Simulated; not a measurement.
# Y2S3 (Pnma): Si_Y, q = +1, part 3 of 3

How does the lattice of Y2S3 (Pnma) respond to Si_Y at charge +1, and which states lie at the filling edge? The model is a cell of 60 host atoms with 1 Y taken out and 1 Si put in.

Plane-wave PAW DFT, PBEsol; relaxation and single points of a defect supercell at fixed charge in a uniform background.

So far. Step 3 (Single point on the relaxed structure): Under PBEsol at one point at (¼, ¼, ¼), the highest filled state is spread over 31 of 60 atoms, and the lowest empty one, 1.08 eV above it, is spread over 50 of 60 atoms.

### Step 5. A variation

Level of this step: plane-wave DFT, RPBE; single point of a charged defect supercell on the structure relaxed with PBEsol, settings changed.

The same structure is run with another model, to see what that does to the forces and levels; the change is named below.

File qp1.try1/input.yaml:

```yaml
crystal:
  lattice:
    - [10.5385497, 0.0, 0.0]
    - [0.0, 11.48603221, 0.0]
    - [0.0, 0.0, 10.2840407]
  atoms:
    - { symbol: "Y", position: [0.48892069, 0.07869585, 0.17989487] }
    - { symbol: "Y", position: [0.98601707, 0.08551905, 0.3145974] }
    - { symbol: "Y", position: [0.51913909, 0.24492098, 0.82779514] }
    - { symbol: "Y", position: [0.00643818, 0.25215252, 0.68459212] }
    - { symbol: "Y", position: [0.69401941, 0.24837833, 0.49573208] }
    - { symbol: "Y", position: [0.19131309, 0.2531129, 0.00736991] }
    - { symbol: "Y", position: [0.30205433, 0.07987437, 0.49551265] }
    - { symbol: "Y", position: [0.80896936, 0.08398949, 0.99713822] }
    - { symbol: S, position: [0.54323466, 0.08500838, 0.62446732] }
    - { symbol: S, position: [0.04988725, 0.08660715, 0.86890188] }
    - { symbol: S, position: [0.42983296, 0.28409446, 0.40572523] }
    - { symbol: S, position: [0.95450666, 0.25074035, 0.12705098] }
    - { symbol: S, position: [0.620502, 0.25101656, 0.0667663] }
    - { symbol: S, position: [0.11553883, 0.24539907, 0.44772984] }
    - { symbol: S, position: [0.3768421, 0.08196336, 0.94056013] }
    - { symbol: S, position: [0.87510513, 0.0835703, 0.55662567] }
    - { symbol: S, position: [0.72070202, 0.08522649, 0.30190925] }
    - { symbol: S, position: [0.2318676, 0.08617863, 0.20141141] }
    - { symbol: S, position: [0.28533425, 0.24947, 0.69761784] }
    - { symbol: S, position: [0.77317084, 0.25057433, 0.80695892] }
    - { symbol: "Y", position: [0.48501554, 0.42321498, 0.19172458] }
    - { symbol: "Y", position: [0.99608616, 0.41804375, 0.31855134] }
    - { symbol: "Y", position: [0.51681446, 0.58531287, 0.81751424] }
    - { symbol: "Y", position: [0.00601292, 0.58162916, 0.680084] }
    - { symbol: "Y", position: [0.69221322, 0.59038209, 0.48433661] }
    - { symbol: "Y", position: [0.18870074, 0.58249788, 0.01099481] }
    - { symbol: Si, position: [0.36777437, 0.38577901, 0.58093727] }
    - { symbol: "Y", position: [0.80923405, 0.41817451, 1.00243974] }
    - { symbol: S, position: [0.56267939, 0.41369056, 0.64001074] }
    - { symbol: S, position: [0.04830604, 0.41861764, 0.8700286] }
    - { symbol: S, position: [0.45835822, 0.59075399, 0.36745953] }
    - { symbol: S, position: [0.95273789, 0.58481632, 0.12751016] }
    - { symbol: S, position: [0.62297917, 0.58464928, 0.05695616] }
    - { symbol: S, position: [0.11134452, 0.59278838, 0.44063164] }
    - { symbol: S, position: [0.38285259, 0.41739122, 0.94427042] }
    - { symbol: S, position: [0.87464491, 0.41710046, 0.55622468] }
    - { symbol: S, position: [0.72761109, 0.41531075, 0.30136919] }
    - { symbol: S, position: [0.22346601, 0.41774182, 0.19233576] }
    - { symbol: S, position: [0.29184427, 0.54679972, 0.66058367] }
    - { symbol: S, position: [0.77345772, 0.58318066, 0.80241821] }
    - { symbol: "Y", position: [0.48917646, 0.7505983, 0.18098753] }
    - { symbol: "Y", position: [0.98467488, 0.75404064, 0.3124442] }
    - { symbol: "Y", position: [0.50798908, 0.915318, 0.80744022] }
    - { symbol: "Y", position: [0.0089863, 0.91662051, 0.68445256] }
    - { symbol: "Y", position: [0.69008584, 0.91819708, 0.49804987] }
    - { symbol: "Y", position: [0.19157184, 0.91717958, 0.00069283] }
    - { symbol: "Y", position: [0.30574578, 0.74599233, 0.487152] }
    - { symbol: "Y", position: [0.80933145, 0.75061852, 0.99508693] }
    - { symbol: S, position: [0.54266861, 0.74787813, 0.62313971] }
    - { symbol: S, position: [0.05070696, 0.74657835, 0.86731846] }
    - { symbol: S, position: [0.45410538, 0.91909605, 0.3707241] }
    - { symbol: S, position: [0.95492553, 0.91963601, 0.12089063] }
    - { symbol: S, position: [0.6177305, 0.91847306, 0.05051829] }
    - { symbol: S, position: [0.11638755, 0.91791662, 0.44167852] }
    - { symbol: S, position: [0.37458925, 0.74519208, 0.93519841] }
    - { symbol: S, position: [0.87398511, 0.75282037, 0.55561785] }
    - { symbol: S, position: [0.72774614, 0.75659661, 0.29583193] }
    - { symbol: S, position: [0.22862948, 0.75494503, 0.19763237] }
    - { symbol: S, position: [0.27046403, 0.91395807, 0.6913056] }
    - { symbol: S, position: [0.77104302, 0.91754487, 0.80100881] }
  host:
    repeats: [1, 3, 1]
    atoms:
      - { symbol: "Y", position: [0.48953918, 0.25, 0.18703628] }
      - { symbol: "Y", position: [0.98953918, 0.25, 0.31296372] }
      # ... 18 more atoms of the perfect host
total_charge: 1
basis:
  ecutwfc: 420
  xc_grid: 2
hamiltonian:
  xc: rpbe
kpoints:
  mp_grid: { grid: [1, 1, 1], shift: [0.25, 0.25, 0.25] }
scf:
  occupations: { method: fixed }
  initial_density: { chi_scale: 0.0 }
  max_iter: 100
output:
  forces: true
  eigenvalues: true
  charged_corrections:
    epsilon: [8.76, 8.51, 9.09]
    static_epsilon: [17.61, 17.53, 18.94]
    defect_position: [0.308155, 0.416667, 0.504586]
```

The run is started by

```sh
$ dft run input.yaml --threads 4 --pin off --max-ram 6594MiB --backend cpu --events-out ev --progress --plain --runs-dir out
```

Numbers of over 12 decimals in the logs are rounded to 6 here.

The program printed:

```text
[...]
Crystal: 60 atoms, lattice volume = 1244.843 Å³
Basis set: ecut = 420 eV, 24355 PW (Γ), exchange–correlation on 144×160×144 points (8 copies of the dense FFT grid, shifted against one another)
Bands: 296, of which v1, the nominal top of the filled ones, is band 236 counted from 1 (235 counted from 0)
Symmetry: 1 space group operations
[...]
k-points: 1
[...]
SCF iter   1: F=—  HF=-122051.675003 eV  |F-HF|=—  |Δ(HF+E_count)|=         —  Δρ=4.48e-2  dr2=4.71e1  ethr=3.10e-3  ⟨swp⟩=5.0  Hψ=985  notcnv=0  defer=54
[...]
SCF iter   3: F=—  HF=-122039.494454 eV  |F-HF|=—  |Δ(HF+E_count)|=   3.50e-1  Δρ=7.30e-3  dr2=5.78e-1  ethr=1.25e-3  ⟨swp⟩=3.0  Hψ=424  notcnv=0  defer=35
automatic band count: iteration 3 solves 273 bands in place of 296: the levels show a gap, and the empty bands left out lie too high to hold charge; the band table lists the bands solved (type scf.n_extra_bands for more)
SCF iter   4: F=—  HF=-122039.742202 eV  |F-HF|=—  |Δ(HF+E_count)|=   2.48e-1  Δρ=1.06e-3  dr2=2.57e-2  ethr=1.23e-4  ⟨swp⟩=3.0  Hψ=388  notcnv=0  defer=35
[...]
SCF iter  11: F=-122039.763144 eV  HF=-122039.763144 eV  |F-HF|=1.06e-8  |Δ(HF+E_count)|=   6.48e-8  Δρ=9.32e-7  dr2=3.02e-8  ethr=2.12e-11  ⟨swp⟩=15.0  Hψ=1308  notcnv=0
SCF 1 converged in 11 iterations: F = -122039.763144 eV  dr2 = 3.02e-8
[...]
SCF converged after 11 iterations
Free energy (F): -122039.763144 eV
[...]
Internal energy: -122039.763144 eV  (E = F + TS)
E sigma→0 (E₀):  -122039.763144 eV
Fermi energy:    9.149757 eV
[...]
--- Forces (eV/Å), atoms counted from 1 ---
  atom   1  Y     -0.03122088     0.04587366     0.05938951
  atom   2  Y     -0.02012089    -0.00306988    -0.00659651
  [... 8 atoms left out ...]
  atom  11  S     -0.02770744    -0.00586323    -0.02845693
  [... 2 atoms left out ...]
  atom  14  S      0.01426787     0.05050313     0.00528883
  [... 4 atoms left out ...]
  atom  19  S     -0.03644649     0.03167973    -0.00028544
  [... 1 atom left out ...]
  atom  21  Y     -0.03272978    -0.00528223     0.00715223
  [... 5 atoms left out ...]
  atom  27  Si    -0.01861928     0.00321097    -0.01731757
  [... 1 atom left out ...]
  atom  29  S     -0.00673601     0.01816620    -0.00476875
  [... 1 atom left out ...]
  atom  31  S     -0.04684659    -0.06043052     0.01719293
  [... 2 atoms left out ...]
  atom  34  S      0.02642420    -0.03694874    -0.00223343
  [... 3 atoms left out ...]
  atom  38  S      0.02307004    -0.00261972     0.08028242
  atom  39  S     -0.05575682    -0.04290624     0.02835539
  [... 21 atoms left out ...]
  max |Σ_I F_I| component: 1.94e-5 eV/Å
[...]
--- Band table (eV) ---
[...]
```

The job ended after 8.4 s (4 threads of AMD EPYC 9R45, shared host; peak memory 2.1 GiB).

Reading the cycles: dr2 is the Hartree energy of the density residual (eV), the measure of convergence; HF is the Harris–Foulkes estimate of the energy, which meets the free energy F at convergence.

The change under test: scf.initial_density.chi_scale = 0.0 and hamiltonian.xc = "rpbe" (was "pbesol"). Keys that steer the run, such as step limits, occupations and the start, can differ too, as the input shows.

With another functional, other potentials or another cell content the total energies don't compare. The largest force component is 0.080 eV/Å, against 0.017 at the end of the first run.

From the caveats of place-levels on the PBEsol run of this state at one point at (¼, ¼, ¼), each cut to its opening words:

- charge +1: how wide its charge is, is not read beside other atoms or cores, and a band state would take no correction
- charge +1: the far atoms show a dipole or second moment of the defect's charge, for which the correction takes or leaves out 0.065 eV: further moments aren't read, and [...]
- charge +1: its displacements don't fall off away from the defect: farther atoms stand 0.059 Å off the host's places

### Step 6. Results

```json
{
  "charge": "+1",
  "total moment": "none, the run has no spin polarisation",
  "energy gained in the first finished relaxation of this state as set up": "3.09 eV, from the randomly displaced start",
  "largest displacement from the ideal sites": "1.08 Å",
  "neighbours of Si27": "S 2.16, S 2.17, S 2.18, S 2.24, S 3.36, S 3.40, Y 3.41 Å",
  "correction by place-levels, image charge and alignment (PBEsol)": "-0.08 eV",
  "move of Si27 off its site": "1.08 Å",
  "highest filled state at the first k-point": "spread over 31 of 60 atoms",
  "lowest empty state at the first k-point": "1.08 eV above it, spread over 50 of 60 atoms"
}
```

What this shows: At charge +1 the cell relaxes by 3.09 eV from its start (a figure that depends in part on that start) in its first finished relaxation; after the last one (PBEsol) atoms stand up to 1.08 Å from the ideal sites; at the first k-point the highest filled state is spread over 31 of 60 atoms and the lowest empty one lies 1.08 eV above it. place-levels (PBEsol) holds charge +1 at 0 μB, and puts (+1/0) at 0.39 eV above the valence top, with a gap of 0.43 eV. The energy fell by 3.089 eV from the randomly displaced start; against the sites as typed, Si27 ends farthest off, by 1.08 Å, once the mean shift is taken out. Si27 ends 1.09 Å from where it was put, so the defect's name tells the start alone. Keep in mind: one k-point off the zone centre stands for the whole zone; PBEsol makes the gap too small and tends to spread out bound carriers.

[Logs are printed without paths, hosts, clocks, repeated set-up lines and the standing remarks that a program may print on its own settings, such as how far it seeks lower states.]

[Hosts, paths, dates, database ids (printed as entryN), source tags and the programs' standing remarks are cut or masked in the printed files.]

[A defect's name tells the site on which it was built; relaxed atoms can leave that site.]

[For some hosts the program warned that the k-mesh of the response run may be too coarse for force constants and the static dielectric constant; such warnings are not shown here.]
